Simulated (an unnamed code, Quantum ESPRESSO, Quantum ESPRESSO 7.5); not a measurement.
## Tuning the work function of Fe(100)

Which overlayers raise and which lower the work function of Fe(100), and does electronegativity predict it?

Calculated with Quantum ESPRESSO 7.5; plane-wave DFT, PBE, GBRV ultrasoft pseudopotentials (geometry by the unnamed code with PAW datasets; geometry under PBE).

Experimental background.

For Fe (clean (100) face), “Anisotropic work function of elemental crystals” (2019, arxiv:1902.07811) quotes earlier work: work function (clean (100) face) 4.75 eV.

Report form: the programs' logs are mostly left out.

### 1. The starting structure

The cell holds 5 atoms: 5 Fe. Its edges and angles: a = 2.870 Å, b = 2.870 Å, c = 21.740 Å, α = 90.0°, β = 90.0°, γ = 90.0°. It derives from Fe. Vacuum lies along c.

This is the clean slab. Each overlayer is one atom a surface cell, set on the hollow site and held there by symmetry.

### 2. Geometry from the unnamed code, clean face

A relaxation in the unnamed code fixes the structure of this slab for the runs on it.

Input file input.yaml:

```yaml
crystal:
  lattice:
    - [2.87, 0.0, 0.0]
    - [0.0, 2.87, 0.0]
    - [0.0, 0.0, 21.74]
  atoms:
    - { symbol: Fe, position: [0.0, 0.0, 0.3679852806], spin: 2.5 }
    - { symbol: Fe, position: [0.5, 0.5, 0.4339926403], spin: 2.5 }
    - { symbol: Fe, position: [0.0, 0.0, 0.5], spin: 2.5 }
    - { symbol: Fe, position: [0.5, 0.5, 0.5660073597], spin: 2.5 }
    - { symbol: Fe, position: [0.0, 0.0, 0.6320147194], spin: 2.5 }
magnetization:
  spin_polarized: true
kpoints:
  mp_grid: { grid: [8, 8, 1] }
hamiltonian:
  xc: pbe
scf:
  occupations: { method: fermi_dirac, width: 0.1 }
  convergence: { dr2_threshold: 1.0e-08 }
efield:
  axis: 3
  dipole_correction: true
  ramp_position: 0.97
  ramp_width: 0.04
relax:
  f_tol: 0.01
  constraints: [{ sites: [0, 1, 2] }]
output:
  write_potential: true
  write_density: true
  volumetric_format: npy
```

The run is started by

```console
$ dft run input.yaml --threads 4 --pin off --max-ram 8192MiB --backend cpu --events-out ev --progress --plain --runs-dir out
```

It took 42 s on 4 threads of Arm Neoverse V1, shared host; peak memory 0.62 GiB; 2.7 min of CPU time.

Relaxation path:

```
step  energy less that of the first step (eV)  largest force component (eV/Å)
   1                                   0.0000                          0.4445
   2                                  -0.0140                          0.2414
   3                                  -0.0194                          0.0140
   4                                  -0.0194                          0.0001
```

The atoms that moved most (Å):

```
atom     dx     dy      dz  length
 Fe5  0.000  0.000  -0.082   0.082
```

The relaxed structure:

```xyz
5
Lattice="2.8700 0.0000 0.0000 0.0000 2.8700 0.0000 0.0000 0.0000 21.7400" Properties=species:S:1:pos:R:3
Fe    0.0000    0.0000    8.0000
Fe    1.4350    1.4350    9.4350
Fe    0.0000    0.0000   10.8700
Fe    1.4350    1.4350   12.3082
Fe    0.0000    0.0000   13.6582
```

The relaxation lowers the energy by 4 meV an atom. Held were the atoms numbered 1, 2 and 3; the forces quoted are those on the free ones.

Read from the output:

```
free energy                     : -22399.9002 eV
energy at zero smearing         : -22399.8096 eV
smearing term TS                : 0.1813 eV
Fermi energy                    : 3.434 eV
magnetization                   : 13.26 μB
absolute magnetization          : 13.83 μB
site moments                    : 2.972, 2.395, 2.523, 2.316, 2.923 μB
symmetry operations             : 8
work function of the upper face : 3.870 eV
work function of the lower face : 3.849 eV
dipole along the normal         : -9.47e-4 e·Å
```

### 3. SCF with pw.x, clean face

The effective screening medium with bc1 puts vacuum on both sides and removes the images along the normal. The slab must sit about z = 0, symmetry is kept, and the .esm1 file holds the planar potential.

Level of this step: plane-wave DFT, PBE, GBRV ultrasoft pseudopotentials (Quantum ESPRESSO 7.5).

Input file clean.esm.in:

```
&control
  prefix = 'clean.esm'
  outdir = './out'
  pseudo_dir = './pseudo'
  calculation = 'scf'
  tprnfor = .true.
/
&system
  ibrav = 0
  nat = 5
  ntyp = 1
  ecutwfc = 40
  ecutrho = 200
  occupations = 'smearing'
  smearing = 'mv'
  degauss = 0.02
  assume_isolated = 'esm'
  esm_bc = 'bc1'
  nspin = 2
  starting_magnetization(1) = 0.42
/
&electrons
  conv_thr = 1e-07
  mixing_beta = 0.4
  electron_maxstep = 120
  mixing_mode = 'local-TF'
/
ATOMIC_SPECIES
  Fe  55.8450  fe_pbe_v1.5.uspp.F.UPF
CELL_PARAMETERS angstrom
  2.87000000000000 0.00000000000000 0.00000000000000
  0.00000000000000 2.87000000000000 0.00000000000000
  0.00000000000000 0.00000000000000 21.74000000000000
ATOMIC_POSITIONS crystal
  Fe  0.000000000000 0.000000000000 -0.130132880717
  Fe  0.500000000000 0.500000000000 -0.064125521017
  Fe  0.000000000000 0.000000000000 0.001881838683
  Fe  0.500000000000 0.500000000000 0.068037321700
  Fe  -0.000000000000 0.000000000000 0.130132880717
K_POINTS automatic
  8 8 1 0 0 0
```

The run is started by

```console
$ OMP_NUM_THREADS=1 mpirun -n 4 pw.x -nk 4 -in clean.esm.in > clean.esm.out
```

Read from the output:

```
free energy                                                    : -17028.1929 eV
Fermi energy                                                   : -3.866 eV
magnetization                                                  : 13.61 μB
absolute magnetization                                         : 14.23 μB
site moments                                                   : 3.000, 2.478, 2.619, 2.42, 2.974 μB
vacuum line at the lower end of the cell, over the Fermi level : 3.867 eV
vacuum line at the upper end of the cell, over the Fermi level : 3.865 eV
```

The potential energy, planar mean oscillates, so the rows of the table below give means over windows of 1.47 Å about each position, cut where the curve ends. Its maxima inside the range that stand out by 2 % of the span (Å: eV): -2.1: -5.69, -0.7: -5.50, 0.8: -5.52, 2.1: -7.01. Its minima: -2.8: -16.9, -1.4: -16.8, 0.0: -16.7, 1.5: -17.0, 2.8: -17.0.

Electrostatic potential energy of an electron; zero at the Fermi level. Table of potential energy, planar mean by z; means over each step:

```
 z (Å)  potential energy, planar mean (eV)
-10.13                                3.87
 -8.66                                3.87
 -7.19                                3.86
 -5.72                                3.81
 -4.25                                2.15
 -2.78                               -10.7
 -1.31                               -11.1
  0.16                               -11.1
  1.63                               -11.6
  3.10                               -9.47
  4.57                                3.04
  6.04                                3.84
  7.51                                3.86
  8.98                                3.86
 10.45                                3.86
```

The vacuum levels are read from the outermost 0.7 Å of the cell on either side.

The run needed 26 iterations to bring the estimated error under 1e-07 Ry; the largest force on any atom, held or free, is 0.46 eV/Å. The cell keeps a moment of 13.6 μB.

Inside the slab this potential holds the local part of the pseudopotentials, which can be repulsive at the nuclei; only its value in the vacuum has a meaning of its own.

### 4. Projected density of states, clean face

Projections on atomic orbitals tell which layers and orbitals hold the states near the zero of energy.

Input file clean.pdos.in:

```
&projwfc
  prefix = 'clean.esm'
  outdir = './out'
  filpdos = 'clean.pdos'
  Emin = -11.866
  Emax = 0.134
  DeltaE = 0.1
  ngauss = 0
  degauss = 0.01
/
```

The run is started by

```console
$ OMP_NUM_THREADS=1 mpirun -n 4 projwfc.x -in clean.pdos.in > clean.pdos.out
```

Numbers from this step:

| Item | Value |
| --- | --- |
| spilling of the projection | 0.0047 |

Projected DOS an atom, spin up over height of the atomic layer and energy from the Fermi level. Columns are the atomic layers from the bottom up.

Ten even steps from '0' (0.01 states/eV) to '9' (2.25 states/eV), each cell a mean:
```
00000
00000
00000
01110
13341
28783
49894
64335
62416
93339
74547
64456
44334
23333
01211
00000
00000
00000
00000
00000
00000
00000
```
Columns: height of the atomic layer (Å) from -2.83 to 2.83; rows upwards: energy from the Fermi level (eV) from -8.00 to 1.40.

Projected DOS an atom, spin dn over height of the atomic layer and energy from the Fermi level. Columns are the atomic layers from the bottom up.

Ten even steps from '_' (0.00 states/eV) to '@' (1.75 states/eV), each cell a mean:
```
@@**==++@@
##::--..##
@@..::..@@
**--..::**
========--
++**##**++
==**++**++
::--::--::
::------::
::--::--::
....::....
__......__
__..__..__
__________
__________
__________
__________
__________
__________
__________
__________
__________
```
Columns: height of the atomic layer (Å) from -2.83 to 2.83; rows upwards: energy from the Fermi level (eV) from -8.00 to 1.40.

The atomic orbitals miss 0.5 % of the occupied states; for empty states the projections can miss much more.

### 5. Geometry from the unnamed code, O overlayer

Level of this step: plane-wave DFT, PBE, unnamed-code PAW (unnamed code).

System of this step: Fe(100), 5 layers, one monolayer of O on hollow sites. The cell holds 6 atoms: 5 Fe and 1 O. Cell: a = 2.870 Å, b = 2.870 Å, c = 24.740 Å, α = 90.0°, β = 90.0°, γ = 90.0°. It derives from Fe. Vacuum lies along c.

input.yaml, the sections that differ from step 2:

```yaml
crystal:
  lattice:
    - [2.87, 0.0, 0.0]
    - [0.0, 2.87, 0.0]
    - [0.0, 0.0, 24.74]
  atoms:
    - { symbol: Fe, position: [0.0, 0.0, 0.3354890865], spin: 2.5 }
    - { symbol: Fe, position: [0.5, 0.5, 0.3934923201], spin: 2.5 }
    - { symbol: Fe, position: [0.0, 0.0, 0.4514955538], spin: 2.5 }
    - { symbol: Fe, position: [0.5, 0.5, 0.5094987874], spin: 2.5 }
    - { symbol: Fe, position: [0.0, 0.0, 0.567502021], spin: 2.5 }
    - { symbol: O, position: [0.5, 0.5, 0.5960835401] }
# magnetization, kpoints, hamiltonian, scf, efield, relax, output: as in step 2
```

The run is started by

```console
$ dft run input.yaml --threads 4 --pin off --max-ram 8192MiB --backend cpu --events-out ev --progress --plain --runs-dir out
```

The job ended after 61 s (4 threads; peak memory 0.71 GiB; 3.9 min of CPU time).

The steps of the relaxation:

```
step  energy less that of the first step (eV)  largest force component (eV/Å)
   1                                   0.0000                          1.9105
   2                                  -0.1625                          0.9980
   3                                  -0.2361                          0.1289
   4                                  -0.2373                          0.0232
   5                                  -0.2373                          0.0016
```

Forces are held to the 8 operations that the run works with; a distortion that breaks them can't arise in this run.

The atoms that moved most (Å):

```
atom     dx     dy      dz  length
  O6  0.000  0.000  -0.144   0.144
 Fe5  0.000  0.000   0.136   0.136
 Fe4  0.000  0.000  -0.036   0.036
```

The relaxation lowers the energy by 40 meV an atom. Held were the atoms numbered 1, 2 and 3; the forces quoted are those on the free ones.

Numbers from this step:

- free energy: -22967.7644 eV
- energy at zero smearing: -22967.6820 eV
- smearing term TS: 0.1648 eV
- Fermi energy: 2.828 eV
- magnetization: 13.95 μB
- absolute magnetization: 14.53 μB
- site moments: 2.964, 2.412, 2.524, 2.462, 3.050, 0.2196 μB
- work function of the upper face: 4.352 eV
- work function of the lower face: 3.842 eV
- dipole along the normal: -0.02321 e·Å

### 6. SCF with pw.x, O overlayer

Level of this step: plane-wave DFT, PBE, GBRV ultrasoft pseudopotentials (Quantum ESPRESSO 7.5).

Input file O.esm.in:

```
&control
  prefix = 'O.esm'
  outdir = './out'
  pseudo_dir = './pseudo'
  calculation = 'scf'
  tprnfor = .true.
/
&system
  ibrav = 0
  nat = 6
  ntyp = 2
  ecutwfc = 40
  ecutrho = 200
  occupations = 'smearing'
  smearing = 'mv'
  degauss = 0.02
  assume_isolated = 'esm'
  esm_bc = 'bc1'
  nspin = 2
  starting_magnetization(1) = 0.42
/
&electrons
  conv_thr = 1e-07
  mixing_beta = 0.4
  electron_maxstep = 120
  mixing_mode = 'local-TF'
/
ATOMIC_SPECIES
  Fe  55.8450  fe_pbe_v1.5.uspp.F.UPF
  O   15.9990  o_pbe_v1.2.uspp.F.UPF
CELL_PARAMETERS angstrom
  2.87000000000000 0.00000000000000 0.00000000000000
  0.00000000000000 2.87000000000000 0.00000000000000
  0.00000000000000 0.00000000000000 24.74000000000000
ATOMIC_POSITIONS crystal
  Fe  0.000000000000 0.000000000000 -0.127391720934
  Fe  0.500000000000 0.500000000000 -0.069388487334
  Fe  0.000000000000 0.000000000000 -0.011385253634
  Fe  0.500000000000 0.500000000000 0.045160542455
  Fe  0.000000000000 0.000000000000 0.110127967126
  O   0.500000000000 0.500000000000 0.127391720934
K_POINTS automatic
  8 8 1 0 0 0
```

The run is started by

```console
$ OMP_NUM_THREADS=1 mpirun -n 4 pw.x -nk 4 -in O.esm.in > O.esm.out
```

This step gave:

* free energy: -17468.5943 eV
* Fermi energy: -4.118 eV
* magnetization: 14.36 μB
* absolute magnetization: 14.99 μB
* site moments: 2.832, 2.407, 2.523, 2.559, 3.095, 0.2396 μB
* vacuum line at the lower end of the cell, over the Fermi level: 3.849 eV
* vacuum line at the upper end of the cell, over the Fermi level: 4.387 eV

The potential energy, planar mean oscillates, so the rows of the table below give means over windows of 1.49 Å about each position, cut where the curve ends. Its maxima inside the range that stand out by 2 % of the span (Å: eV): -2.4: -5.67, -1.0: -5.57, 0.5: -6.24, 1.9: -4.21. Its minima: -3.1: -16.8, -1.7: -16.9, -0.2: -16.7, 1.1: -16.8, 2.9: -22.8.

Electrostatic potential energy of an electron; zero at the Fermi level. Potential energy, planar mean against z; means over each step:

z (Å), potential energy, planar mean (eV) and a bar from the least value:
```
   -11.62        3.8 #############################
   -10.13        3.8 #############################
    -8.64        3.8 #############################
    -7.15        3.8 #############################
    -5.66        3.7 #############################
    -4.17       -0.9 ####################
    -2.68      -11.4 #
    -1.19      -11.3 #
     0.30      -11.8 
     1.79      -10.1 ###
     3.28      -11.7 
     4.77        4.1 #############################
     6.26        4.4 ##############################
     7.75        4.4 ##############################
     9.24        4.4 ##############################
    10.73        4.4 ##############################
    12.22        4.4 ##############################
```

The covered face stands at 4.39 eV against 3.86 eV when clean.

Inside the slab this potential holds the local part of the pseudopotentials, which can be repulsive at the nuclei; only its value in the vacuum has a meaning of its own.

### 7. Projections on atomic orbitals, O overlayer

Input file O.pdos.in:

```
&projwfc
  prefix = 'O.esm'
  outdir = './out'
  filpdos = 'O.pdos'
  Emin = -12.118
  Emax = -0.118
  DeltaE = 0.1
  ngauss = 0
  degauss = 0.01
/
```

The run is started by

```console
$ OMP_NUM_THREADS=1 mpirun -n 4 projwfc.x -in O.pdos.in > O.pdos.out
```

Numbers from this step:

| Property | Result |
| --- | --- |
| spilling of the projection | 0.0044 |

Projected DOS an atom, spin up over height of the atomic layer and energy from the Fermi level. Columns are the atomic layers from the bottom up.

Ten even steps from '_' (0.01 states/eV) to '@' (2.50 states/eV), each cell a mean:
```
__________
__________
__________
__....____
__--====..
::++**==..
==@@####..
++==::==..
++..----==
@@::------
**--++==::
**==++==::
==--::--::
::--::::__
__......__
________..
________::
________::
________::
________..
________..
__________
```
Columns: height of the atomic layer (Å) from -3.15 to 2.94 (not evenly spaced); rows upwards: energy from the Fermi level (eV) from -8.00 to 1.40.

Projected DOS an atom, spin dn over height of the atomic layer and energy from the Fermi level. Columns are the atomic layers from the bottom up.

Values in states/eV, 22 rows by 5 columns, each cell a mean:
```
1.89 1.12 0.84 1.22 1.23
1.18 0.45 0.39 0.66 1.06
1.79 0.30 0.43 0.33 0.37
1.22 0.52 0.36 0.44 0.26
0.73 0.68 0.66 0.70 0.25
1.00 1.16 1.26 1.02 0.33
0.85 1.06 0.93 0.86 0.29
0.50 0.66 0.61 0.79 0.33
0.41 0.73 0.68 0.48 0.10
0.44 0.55 0.55 0.46 0.10
0.17 0.25 0.25 0.22 0.06
0.17 0.28 0.27 0.20 0.08
0.11 0.17 0.16 0.13 0.15
0.07 0.11 0.09 0.12 0.36
0.08 0.13 0.11 0.17 0.63
0.05 0.07 0.07 0.14 0.56
0.05 0.09 0.10 0.13 0.49
0.05 0.07 0.06 0.07 0.33
0.02 0.05 0.07 0.12 0.28
0.01 0.03 0.04 0.08 0.25
0.02 0.04 0.05 0.06 0.10
0.00 0.01 0.01 0.01 0.00
```
Columns: height of the atomic layer (Å) from -3.15 to 2.94 (not evenly spaced); rows upwards: energy from the Fermi level (eV) from -8.00 to 1.40.

The atomic orbitals miss 0.4 % of the occupied states; for empty states the projections can miss much more.

### 8. Relaxation with the unnamed code, S overlayer

Level of this step: plane-wave DFT, PBE, unnamed-code PAW (unnamed code).

System of this step: Fe(100), 5 layers, one monolayer of S on hollow sites. The cell holds 6 atoms: 5 Fe and 1 S. Its edges and angles: a = 2.870 Å, b = 2.870 Å, c = 24.740 Å, α = 90.0°, β = 90.0°, γ = 90.0°. It derives from Fe. Vacuum lies along c.

input.yaml is the input of step 5 with these lines changed:

```diff
@@ -11,3 +11,3 @@
     - { symbol: Fe, position: [0.0, 0.0, 0.567502021], spin: 2.5 }
-    - { symbol: O, position: [0.5, 0.5, 0.5960835401] }
+    - { symbol: S, position: [0.5, 0.5, 0.6169810802] }
 magnetization:
```

The run is started by

```console
$ dft run input.yaml --threads 4 --pin off --max-ram 8192MiB --backend cpu --events-out ev --progress --plain --runs-dir out
```

Elapsed: 67 s, on 4 threads; peak memory 0.72 GiB; 4.3 min of CPU time.

Relaxation path:

```
step  energy less that of the first step (eV)  largest force component (eV/Å)
   1                                   0.0000                          1.3438
   2                                  -0.0848                          0.9495
   3                                  -0.1339                          0.3813
   4                                  -0.1411                          0.1356
   5                                  -0.1421                          0.0018
```

Forces are held to the 8 operations that the run works with; a distortion that breaks them can't arise in this run.

The atoms that moved most (Å):

```
atom     dx     dy      dz  length
  S6  0.000  0.000  -0.160   0.160
 Fe4  0.000  0.000  -0.042   0.042
 Fe5  0.000  0.000   0.039   0.039
```

The relaxed structure:

```cif
data_structure
_symmetry_space_group_name_H-M 'P 1'
_symmetry_Int_Tables_number 1
_cell_length_a 2.8700
_cell_length_b 2.8700
_cell_length_c 24.7400
_cell_angle_alpha 90.000
_cell_angle_beta 90.000
_cell_angle_gamma 90.000
_cell_volume 203.78
loop_
_atom_site_label
_atom_site_type_symbol
_atom_site_fract_x
_atom_site_fract_y
_atom_site_fract_z
_atom_site_occupancy
Fe1 Fe 0.00000 0.00000 0.33549 1
Fe2 Fe 0.50000 0.50000 0.39349 1
Fe3 Fe 0.00000 0.00000 0.45150 1
Fe4 Fe 0.50000 0.50000 0.50781 1
Fe5 Fe 0.00000 0.00000 0.56908 1
S6 S 0.50000 0.50000 0.61051 1
```

The relaxation lowers the energy by 24 meV an atom. Held were the atoms numbered 1, 2 and 3; the forces quoted are those on the free ones.

Read from the output:

```
free energy                     : -23303.6472 eV
energy at zero smearing         : -23303.5552 eV
smearing term TS                : 0.1840 eV
Fermi energy                    : 3.315 eV
magnetization                   : 11.88 μB
absolute magnetization          : 12.53 μB
site moments                    : 2.966, 2.450, 2.476, 2.512, 1.498, -0.03501 μB
work function of the upper face : 4.643 eV
work function of the lower face : 3.878 eV
dipole along the normal         : -0.03479 e·Å
```

(Part 1 of 2 ends here.)

[Logs are printed without paths, hosts, clocks, repeated set-up lines and the standing remarks that a program may print on its own settings, such as how far it seeks lower states.]

[Hosts, paths, dates, database ids (printed as entryN), source tags and the programs' standing remarks are cut or masked in the printed files.]

[Maps of the electrostatic potential energy from the unnamed code leave out the sawtooth potential of an applied field or a dipole correction, so their vacuum need not be flat; planar profiles and work functions include it.]
